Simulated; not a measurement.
# Magnetic state of Mn3CuN from several starts, part 2 of 2

A self-consistent run ends on one state, which hangs on the start. Several orders of Mn3CuN are therefore started and their energies compared.

Plane-wave spin-polarised DFT; first run at LDA; each input names its own settings.

So far, largest site moment (μB): step 2 (run 1 (ferro +++)) 1.70; step 3 (order 2, typed as ferri ++−) 2.10; step 4 (run 3 (antiferro q=(0,1/2,1/2) +−+−+−)) 2.09.

In doubt: warnings of the run leave room for a lower electronic state (steps 5, 6), so energies may not be the lowest and differences between runs may mislead.

### Step 5. Order 4, typed as antiferro q=(1/2,1/2,1/2) +−+−+−

Level of this step: LDA; plane-wave spin-polarised DFT, collinear, default PAW files, self-consistent single point.

A self-consistent run from these starting moments shows which magnetic state they lead to.

This order needs a doubled cell of 10 atoms.

This run holds the same structure in another cell (a 3.829 → 7.658 Å, b 7.658 → 5.415 Å, α 45.0 → 60.0°, β 90.0 → 45.0°, γ 90.0 → 45.0°).

File input.yaml:

```yaml
crystal:
  lattice:
    - [7.657694, 0.0, 0.0]
    - [3.828847, 3.828847, 0.0]
    - [3.828847, 0.0, 3.828847]
  atoms:
    - { symbol: Mn, position: [0.5, 0.5, 0.5], spin: 3.5 }
    - { symbol: Mn, position: [0.0, 0.5, 0.5], spin: -3.5 }
    - { symbol: Mn, position: [0.0, 0.5, 0.0], spin: 3.5 }
    - { symbol: Mn, position: [0.5, 0.5, 0.0], spin: -3.5 }
    - { symbol: Mn, position: [0.0, 0.0, 0.5], spin: 3.5 }
    - { symbol: Mn, position: [0.5, 0.0, 0.5], spin: -3.5 }
    - { symbol: Cu, position: [0.0, 0.0, 0.0] }
    - { symbol: Cu, position: [0.5, 0.0, 0.0] }
    - { symbol: "N", position: [0.75, 0.5, 0.5] }
    - { symbol: "N", position: [0.25, 0.5, 0.5] }
magnetization:
  spin_polarized: true
kpoints:
  mp_grid: { grid: [5, 10, 10] }
hamiltonian:
  xc: lda
scf:
  occupations: { method: fermi_dirac, width: 0.15 }
checkpoint:
  write: ground.run
  compress: false
  write_wavefunctions: false
  write_every: 100000
```

Started as:

```sh
$ dft run input.yaml --threads 4 --pin off --max-ram 8192MiB --backend cpu --events-out ev --progress --plain --runs-dir out
```

Numbers of over 12 decimals in the logs are rounded to 6 here.

What it wrote:

```text
[...]
Crystal: 10 atoms, lattice volume = 112.262 Å³
Basis set: ecut = 420 eV, 2133 PW (Γ)
Bands: 97, of which v1, the nominal top of the filled ones, is band 69 counted from 1 (68 counted from 0)
Symmetry: 12 space group operations
[...]
k-points: 58 of 500
[...]
Starting moments: Σ|m| = 21 μB on 6 of 10 sites
[...]
Free energy (F): -36907.920528 eV
[...]
Internal energy: -36907.012976 eV  (E = F + TS)
E sigma→0 (E₀):  -36907.466752 eV
Entropy (-TS):   -0.907552 eV (-90.755 meV/atom)
Fermi energy:    16.023673 eV
[...]
[key lines of the parts left out:]
SCF converged after 14 iterations
Magnetization: 0.0000 μB (69.0000 up, 69.0000 down)
```

It took 22 s on 4 threads of AMD EPYC 7B13 (Zen 3), shared host; peak memory 1.3 GiB.

The run ends antiferromagnetic, with moments up to 1.62 μB, 9.75 meV an atom below the first run in free energy.

### Step 6. Run 5 (antiferro q=(0,0,1/2) +−+−+−)

A self-consistent run from these starting moments shows which magnetic state they lead to.

This order needs a doubled cell of 10 atoms.

This run holds the same structure in another cell (a 7.658 → 3.829 Å, b 5.415 → 3.829 Å, c 5.415 → 7.658 Å, α 60.0 → 90.0°, β 45.0 → 90.0°, γ 45.0 → 90.0°).

input.yaml, the sections that differ from step 5:

```yaml
crystal:
  lattice:
    - [3.828847, 0.0, 0.0]
    - [0.0, 3.828847, 0.0]
    - [0.0, 0.0, 7.657694]
  atoms:
    - { symbol: Mn, position: [0.0, 0.5, 0.25], spin: 3.5 }
    - { symbol: Mn, position: [0.0, 0.5, 0.75], spin: -3.5 }
    - { symbol: Mn, position: [0.5, 0.5, 0.0], spin: 3.5 }
    - { symbol: Mn, position: [0.5, 0.5, 0.5], spin: -3.5 }
    - { symbol: Mn, position: [0.5, 0.0, 0.25], spin: 3.5 }
    - { symbol: Mn, position: [0.5, 0.0, 0.75], spin: -3.5 }
    - { symbol: Cu, position: [0.0, 0.0, 0.0] }
    - { symbol: Cu, position: [0.0, 0.0, 0.5] }
    - { symbol: "N", position: [0.5, 0.5, 0.25] }
    - { symbol: "N", position: [0.5, 0.5, 0.75] }
kpoints:
  mp_grid: { grid: [10, 10, 5] }
# magnetization, hamiltonian, scf, checkpoint: as in step 5
```

What it wrote:

```text
[...]
Crystal: 10 atoms, lattice volume = 112.262 Å³
Basis set: ecut = 420 eV, 2153 PW (Γ)
Bands: 97, of which v1, the nominal top of the filled ones, is band 69 counted from 1 (68 counted from 0)
Symmetry: 8 space group operations
[...]
k-points: 63 of 500 (time reversal used)
[...]
Starting moments: Σ|m| = 21 μB on 6 of 10 sites
[...]
Free energy (F): -36907.911301 eV
[...]
Internal energy: -36907.035551 eV  (E = F + TS)
E sigma→0 (E₀):  -36907.473426 eV
Entropy (-TS):   -0.875750 eV (-87.575 meV/atom)
Fermi energy:    16.019324 eV
[...]
[key lines of the parts left out:]
SCF converged after 17 iterations
Magnetization: 0.0000 μB (69.0000 up, 69.0000 down)
```

It took 37 s on 4 threads; peak memory 1.2 GiB; 2.4 min of CPU time.

The run ends antiferromagnetic, with moments up to 1.72 μB, 8.83 meV an atom below the first run in free energy.

### Step 7. Ranking

Lowest of the starts tried; no proof of the ground state. Ranking, by row:

```tsv
typed order	final state	order kept	energy over the lowest (meV an atom)	energy (meV a magnetic atom)	largest moment (μB)	net moment (μB a cell)	atoms
ferri ++-	ferrimagnetic	yes	0	0	2.098	0.98	5
antiferro q=(0,1/2,1/2) +-+-+-	antiferromagnetic	yes	4.126	6.876	2.088	0	10
antiferro q=(1/2,1/2,1/2) +-+-+-	antiferromagnetic	yes	13.66	22.77	1.617	0	10
antiferro q=(0,0,1/2) +-+-+-	antiferromagnetic	yes	14.58	24.3	1.724	0	10
ferro +++	ferromagnetic	yes	23.41	39.01	1.697	5.926	5
```

### Step 8. Do the couplings give these energies?

Couplings from a run on the lowest state (constrained moments), the nearest shells, then any above a tenth of the largest J:

```tsv
pair	distance (Å)	mean J (meV)	range within the shell (meV)
Mn–Mn	2.71	-4.42	6.0
Mn–Mn	3.83	-0.532	17
Mn–Mn	4.69	0.834	0.79
Mn–Mn	5.41	0.890	5.0
Mn–Mn	6.05	0.744	0.24
Mn–Mn	6.63	-0.0150	0.10
Mn–Mn	7.16	-0.237	0.27
Mn–Mn	7.66	0.431	1.4
```

With E = −Σ J e·e over ordered pairs, summed pair by pair out to 8.12 Å, the orders cost (meV a magnetic atom):

```tsv
typed order	self-consistent	from the couplings
ferri ++-	0.0	0.0
antiferro q=(0,1/2,1/2) +-+-+-	6.9	-2.5
antiferro q=(1/2,1/2,1/2) +-+-+-	22.8	-25.9
antiferro q=(0,0,1/2) +-+-+-	24.3	-9.7
ferro +++	39.0	-1.7
```

### Step 9. Results

```yaml
lowest_state_found: ferrimagnetic (typed ferri ++−)
largest_site_moment_in_that_state: 2.10 μB
net_moment_a_cell_in_that_state: 0.98 μB
next_state: antiferromagnetic, 6.88 meV a magnetic atom higher
```

Of the runs that finished, the ferrimagnetic state from the start «ferri ++−» lies lowest, with moments up to 2.10 μB, 6.9 meV a magnetic atom below the next, an antiferromagnetic state. A coupling run on the lowest state with moments reads a negative rotation (-200 meV a cell at q = (0.00, -0.50, 0.00) of its cell, a point of a coarse mesh), so another order, collinear or not, may lie lower; for orders in the ranking the self-consistent energies outweigh this reading. The couplings rank the orders otherwise than the self-consistent runs; why was not tested.

To bear in mind: Only free energies at a smearing of 0.15 eV are compared; with states at the Fermi level the differences shift at zero width. Only 5 distinct collinear end states were compared; further patterns, canted and longer-period orders are not in the ranking. The cell is a computed entry of a database, at its computed volume; whether it is the phase that this substance takes at low temperature was not checked, so the results belong to this structure alone.

[Logs and program files are shortened in this print: banners, set-up blocks, solver, clock and traceback lines can be left out without a mark of their own.]

[Logs are printed without paths, hosts, clocks, repeated set-up lines and the standing remarks that a program may print on its own settings, such as how far it seeks lower states.]

[Hosts, paths, dates, database ids (printed as entryN), source tags and the programs' standing remarks are cut or masked in the printed files.]

[Where a cell is said to come from a database of computed structures, the database is the Materials Project.]
